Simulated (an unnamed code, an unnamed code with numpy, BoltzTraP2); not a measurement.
# How the level of theory moves the band edges of BaThO3

Aim: how much do the gap and the masses of BaThO3 depend on the level of theory, and what does each level cost?

Main program and level: unnamed code; DFT PBEsol, scalar-relativistic, plane waves, PAW, in the first sound run; inputs show where later runs differ.

The database entry behind the starting cell is an old determination (1934), so it need not match the best structure at ambient conditions.

In doubt: masses and optical values from hybrid runs of this build are listed as unsure (step 5), which bears on masses.

## (1) The structure

The structure is cubic, space group Pm-3m (No. 221). Conventional cell: a = 4.480 Å, b = 4.480 Å, c = 4.480 Å, α = 90.00°, β = 90.00°, γ = 90.00°. Ba has 12 O at 3.17 Å nearest. Th has 6 O at 2.24 Å nearest. O has 2 Th at 2.24 Å and 4 Ba at 3.17 Å nearest. Farther neighbours and most contacts between anions are not listed.

Coordinates:

```cif
data_structure
_symmetry_space_group_name_H-M 'P 1'
_symmetry_Int_Tables_number 1
_cell_length_a 4.4800
_cell_length_b 4.4800
_cell_length_c 4.4800
_cell_angle_alpha 90.000
_cell_angle_beta 90.000
_cell_angle_gamma 90.000
_cell_volume 89.92
loop_
_atom_site_label
_atom_site_type_symbol
_atom_site_fract_x
_atom_site_fract_y
_atom_site_fract_z
_atom_site_occupancy
Ba1 Ba 0.00000 0.00000 0.00000 1
Th2 Th 0.50000 0.50000 0.50000 1
O3 O 0.50000 0.50000 0.00000 1
O4 O 0.00000 0.50000 0.50000 1
O5 O 0.50000 0.00000 0.50000 1
```

## (2) Run at the given cell

The cell keeps its given size, so that the results do not carry the functional's error in volume. Symmetry or small forces leave the ions in place.

The input, input.yaml:

```yaml
crystal:
  lattice:
    - [4.48, 0.0, 0.0]
    - [0.0, 4.48, 0.0]
    - [0.0, 0.0, 4.48]
  atoms:
    - { symbol: Ba, position: [0.0, 0.0, 0.0] }
    - { symbol: Th, position: [0.5, 0.5, 0.5] }
    - { symbol: O, position: [0.5, 0.5, 0.0] }
    - { symbol: O, position: [0.0, 0.5, 0.5] }
    - { symbol: O, position: [0.5, 0.0, 0.5] }
kpoints:
  mp_grid: { grid: [6, 6, 6] }
hamiltonian:
  xc: pbesol
scf:
  occupations: { method: gaussian, width: 0.02 }
output:
  forces: true
  stress: true
  eigenvalues: true
  populations: true
```

Command:

```sh
$ dft run input.yaml --threads 4 --pin off --max-ram 9216MiB --backend cpu --events-out ev --progress --plain --runs-dir out
```

Numbers of over 12 decimals in the logs are rounded to 6 here.

Output:

```text
Th: projections on atomic orbitals take those of the free atom [Xe 4f14 5d10] 5f0 6s2 6p6 6d2 7s2, of charge +0.00 (hamiltonian.pseudopotentials.projection_atoms); the dataset's partial waves leave at most 9.8e-5 of an orbital's norm unspanned inside its sphere
Engine: dft, aarch64-unknown-linux-gnu
Pseudopotentials: kind: paw
[...]
k-point 2: bands = [... 16 lower, 7.7818, 8.0955, 9.9972, 9.9972, 14.0369, 14.1031, 14.1434, 14.9856, ... 1 higher]
  k-point 19: bands = [... 16 lower, 7.1841, 8.9979, 8.9979, 8.9979, 13.9485, 13.9485, 13.9485, 14.9911, ... 1 higher]
--- Löwdin populations: 5 sites ---
  site symbol       q [e]
     0     Ba      8.1669
     1     Th     11.5245
     2      O      6.6644
     3      O      6.6644
     4      O      6.6644
  spilling = 0.007885 (of n_electrons = 40.000000)
[key lines of the parts left out:]
SCF converged after 7 iterations
Free energy (F): -20610.013143 eV
Fermi energy:    11.622945 eV
P = ⅓ Tr σ = 5.4574 GPa (54.574 kbar)
```

Run time: 1.1 s. Hardware: 4 threads of Arm Neoverse V2, shared host; peak memory 0.43 GiB; 3.3 s of CPU time.

Numbers from this step:

- free energy: -20610.0131 eV
- pressure: 5.457 GPa
- energy per atom: -4122.0026 eV
- volume per atom: 17.98 Å³/atom
- VBM k: 0, 0, 0
- CBM k: 0, 0, 0
- gap on the ground-state mesh: 2.904 eV
- direct gap on the ground-state mesh: 2.904 eV

At this level the gap is 2.90 eV on the k-mesh of the self-consistent run, which can miss the band edges.

## (3) Effective masses

Central differences along 13 directions give the curvature at each extremum. Two step lengths are used, which the caption names.

input.yaml, the sections that differ from step 2:

```yaml
scf:
  occupations: { method: gaussian, width: 0.01 }
  n_extra_bands: 11
output:
  eigenvalues: true
  eigenstates:
    kpoints:
      - [0.0, 0.0, 0.0]
      - [0.005704113, 0.0, 0.0]
      - [0.0, 0.005704113, 0.0]
      - [0.0, 0.0, 0.005704113]
      - [0.004033417, 0.004033417, 0.0]
      - [0.004033417, -0.004033417, 0.0]
      - [0.004033417, 0.0, 0.004033417]
      - [0.004033417, 0.0, -0.004033417]
      [... 151 more points cut here ...]
checkpoint:
  read: start.run
  write: ck
  compress: false
  write_wavefunctions: false
  write_every: 100000
# crystal, kpoints, hamiltonian: as in step 2
```

Output:

```text
Warning: checkpoint.read: basis.xc_grid differs: saved 2, current 1 (points along each axis for each point of the dense box; where the key is left out runs that use forces, runs that use the stress, dielectric runs by a finite field, finite-displacement phonons, runs of phonons.displacement_patterns under a GGA or a meta-GGA, phonons by method: dfpt, dielectric runs by the response, runs on support functions, runs on [...]
[...]
--- Band table (eV; the first three rows and the last of 20) ---
  k-point 0: bands = [... 16 lower, 8.0247, 10.1705, 10.1705, 10.1705, 13.0753, 13.0753, 13.2115, 13.5610, ... 7 higher]
  k-point 1: bands = [... 16 lower, 7.9520, 9.4256, 10.1055, 10.1055, 13.4042, 13.4199, 13.6855, 13.7788, ... 7 higher]
  k-point 2: bands = [... 16 lower, 7.7816, 8.0953, 9.9970, 9.9970, 14.0369, 14.1032, 14.1436, 14.9856, ... 7 higher]
  k-point 19: bands = [... 16 lower, 7.1838, 8.9977, 8.9977, 8.9977, 13.9485, 13.9485, 13.9485, 14.9911, ... 7 higher]
[key lines of the parts left out:]
SCF converged after 3 iterations
Free energy (F): -20610.013096 eV
Fermi energy:    11.622911 eV
```

Run time: 4 s. Hardware: 4 threads; peak memory 0.49 GiB; 15 s of CPU time.

Numbers from this step:

* gap: 2.905 eV
* gap on the ground-state mesh: 2.905 eV
* direct gap on the ground-state mesh: 2.905 eV
* least direct gap at the extrema: 2.905 eV

Principal masses from central differences at 0.008 and 0.03 1/Å; none where several bands meet, where no mass tensor could be fitted or where the gap at the point is too small for a parabola. Band extrema:

```tsv
band	point	k1	k2	k3	valleys in the zone	degeneracy	E - E_VBM (eV)	direct gap there (eV)	m1 (m_e)	m2 (m_e)	m3 (m_e)	DOS mass of one valley (m_e)	conductivity mass (m_e)	non-parabolicity (1/eV)
conduction	Γ	0	0	0	1	2	2.905	2.905	-	-	-	-	-	-
conduction	R	-0.5	-0.5	-0.5	1	3	3.778	4.951	-	-	-	-	-	-
valence	Γ	0	0	0	1	3	0	2.905	-	-	-	-	-	-
```

The refined gap is 2.905 eV, within a few meV of the value on the ground-state mesh. The valence top is threefold here, which spin–orbit coupling would split.

## (4) Ground state, HSE06

This step: DFT HSE06, scalar-relativistic, plane waves, PAW (unnamed code).

The input, input.yaml:

```yaml
crystal:
  lattice:
    - [4.48, 0.0, 0.0]
    - [0.0, 4.48, 0.0]
    - [0.0, 0.0, 4.48]
  atoms:
    - { symbol: Ba, position: [0.0, 0.0, 0.0] }
    - { symbol: Th, position: [0.5, 0.5, 0.5] }
    - { symbol: O, position: [0.5, 0.5, 0.0] }
    - { symbol: O, position: [0.0, 0.5, 0.5] }
    - { symbol: O, position: [0.5, 0.0, 0.5] }
kpoints:
  mp_grid: { grid: [4, 4, 4] }
hamiltonian:
  xc: hse06
scf:
  occupations: { method: gaussian, width: 0.01 }
output:
  forces: true
  stress: true
  eigenvalues: true
  populations: true
```

Output:

```text
[...]
k-point 2: bands = [... 16 lower, 6.7927, 6.8467, 9.1088, 9.1088, 15.2377, 15.2543, 15.3385, 15.5325, ... 1 higher]
  k-point 9: bands = [... 16 lower, 6.1379, 8.1953, 8.1953, 8.1953, 14.7058, 14.7058, 14.7058, 16.1876, ... 1 higher]
--- Löwdin populations: 5 sites ---
  site symbol       q [e]
     0     Ba      8.1517
     1     Th     11.2977
     2      O      6.7519
     3      O      6.7519
     4      O      6.7519
  spilling = 0.007373 (of n_electrons = 40.000000)
[key lines of the parts left out:]
Free energy (F): -20900.902055 eV
Fermi energy:    11.528838 eV
P = ⅓ Tr σ = 7.6008 GPa (76.008 kbar)
```

The job ended after 16 s (4 threads; peak memory 1.6 GiB; 51 s of CPU time).

A gap read on the k-mesh alone can miss the band edges.

This step gave:

```
free energy                         : -20900.9021 eV
pressure                            : 7.601 GPa
energy per atom                     : -4180.1804 eV
gap on the ground-state mesh        : 4.389 eV
direct gap on the ground-state mesh : 4.389 eV
```

Against step 2 (now HSE06, k-mesh 4×4×4 and smearing width 0.01 eV), the gap on the ground-state mesh goes from 2.90 to 4.39 eV and the pressure goes from 5.46 GPa to 7.60 GPa.

## (5) Hybrid levels at the extrema, HSE06

Exact exchange costs far more for each k-point, so these levels are solved only at the extrema found before and at a few neighbours for the electron mass.

input.yaml, the sections that differ from step 4:

```yaml
scf:
  occupations: { method: gaussian, width: 0.01 }
  n_extra_bands: 6
output:
  eigenvalues: true
  eigenstates:
    kpoints:
      - [0.0, 0.0, 0.0]
      - [-0.5, -0.5, -0.5]
      - [0.0, 0.0, 0.0]
      - [0.021390424, 0.0, 0.0]
      - [0.015125314, 0.015125314, 0.0]
      - [0.012349767, 0.012349767, 0.012349767]
      - [-0.021390424, 0.0, 0.0]
      - [-0.015125314, -0.015125314, 0.0]
      - [-0.012349767, -0.012349767, -0.012349767]
# crystal, kpoints, hamiltonian: as in step 4
```

Output:

```text
[...]
Crystal: 5 atoms, lattice volume = 89.915 Å³
Basis set: ecut = 420 eV, 1791 PW (Γ)
Bands: 26, of which v1, the nominal top of the filled ones, is band 20 counted from 1 (19 counted from 0)
Symmetry: 48 space group operations
[...]
k-points: 10 of 64
[...]
SCF iter   1: F=—  HF=-20894.210196 eV  |F-HF|=—  |Δ(HF+E_count)|=         —  Δρ=1.93e-3  dr2=1.91e-3  ethr=1.77e-3  ⟨swp⟩=13.4  Hψ=1606  notcnv=0
[...]
Fermi energy:    11.528921 eV
[...]
--- Band table (eV; the first three rows and the last of 10) ---
  k-point 0: bands = [... 16 lower, 7.1462, 9.3342, 9.3342, 9.3342, 13.7236, 13.7236, 13.9601, 14.2149, ... 2 higher]
  k-point 1: bands = [... 16 lower, 6.9916, 7.7971, 9.2092, 9.2092, 14.4278, 14.4442, 14.5353, 15.1852, ... 2 higher]
  k-point 2: bands = [... 16 lower, 6.7927, 6.8468, 9.1087, 9.1087, 15.2379, 15.2545, 15.3385, 15.5325, ... 2 higher]
  k-point 9: bands = [... 16 lower, 6.1378, 8.1953, 8.1953, 8.1953, 14.7058, 14.7058, 14.7058, 16.1876, ... 2 higher]
[key lines of the parts left out:]
Free energy (F): -20900.902077 eV
```

The job ended after 40 s (4 threads; peak memory 1.8 GiB).

This step gave:

| Item | Value |
| --- | --- |
| gap | 4.389 eV |

From the run's Fermi level; bands 1 to 20 are filled. Levels at the listed points:

```tsv
k1	k2	k3	band 18 (eV)	band 19 (eV)	band 20 (eV)	band 21 (eV)	band 22 (eV)	band 23 (eV)
0	0	0	-2.195	-2.195	-2.195	2.195	2.195	2.431
-0.5	-0.5	-0.5	-3.334	-3.334	-3.334	3.177	3.177	3.177
0	0	0	-2.195	-2.195	-2.195	2.195	2.195	2.431
0.0214	0	0	-2.209	-2.196	-2.196	2.201	2.201	2.441
0.0151	0.0151	0	-2.203	-2.202	-2.196	2.201	2.201	2.441
0.0123	0.0123	0.0123	-2.201	-2.201	-2.2	2.201	2.201	2.441
-0.0214	0	0	-2.209	-2.196	-2.196	2.201	2.201	2.441
-0.0151	-0.0151	0	-2.203	-2.202	-2.196	2.201	2.201	2.441
-0.0123	-0.0123	-0.0123	-2.201	-2.201	-2.2	2.201	2.201	2.441
```

The gap goes from 2.90 eV at the first level to 4.39 eV, as exact exchange lowers the filled states against the empty ones.

## (6) The levels side by side

This step: a comparison of the levels above (unnamed code with numpy post-processing).

Conductivity masses. Electrons: thermal values at 300 K, over all valleys and branches. Holes: thermal values at 300 K, over all valleys and branches. Hybrid rows hold curvatures from a few points. CPU times add up the ground-state, band and mass runs of each level on shared hosts; where the first level's ground state is a relaxation, they do not compare like with like.

```tsv
level	gap (eV)	VBM	CBM	electron conductivity mass (mₑ)	hole conductivity mass (mₑ)	CPU (s)
PBEsol, PAW	2.905	Γ	Γ	0.619	1.01	26
HSE06, PAW	4.389	Γ	Γ	-	-	196
```

## (7) Summary of results

```
PBEsol, PAW : gap 2.90 eV, Γ to Γ, electron conductivity mass 0.619 mₑ
HSE06, PAW  : gap 4.39 eV, Γ to Γ
```

**Reading.** At the common cell the levels leave pressures from 5.5 to 7.6 GPa; each relaxed on its own would give another gap. All levels share one cell, so the differences come from the level of theory, and a little from the coarser k-mesh of the hybrid.

[Launcher and loader lines and one remark on files are left out of these logs.]

[Logs are printed without paths, hosts, clocks, repeated set-up lines and the standing remarks that a program may print on its own settings, such as how far it seeks lower states.]

[Hosts, paths, dates, database ids (printed as entryN), source tags and the programs' standing remarks are cut or masked in the printed files.]
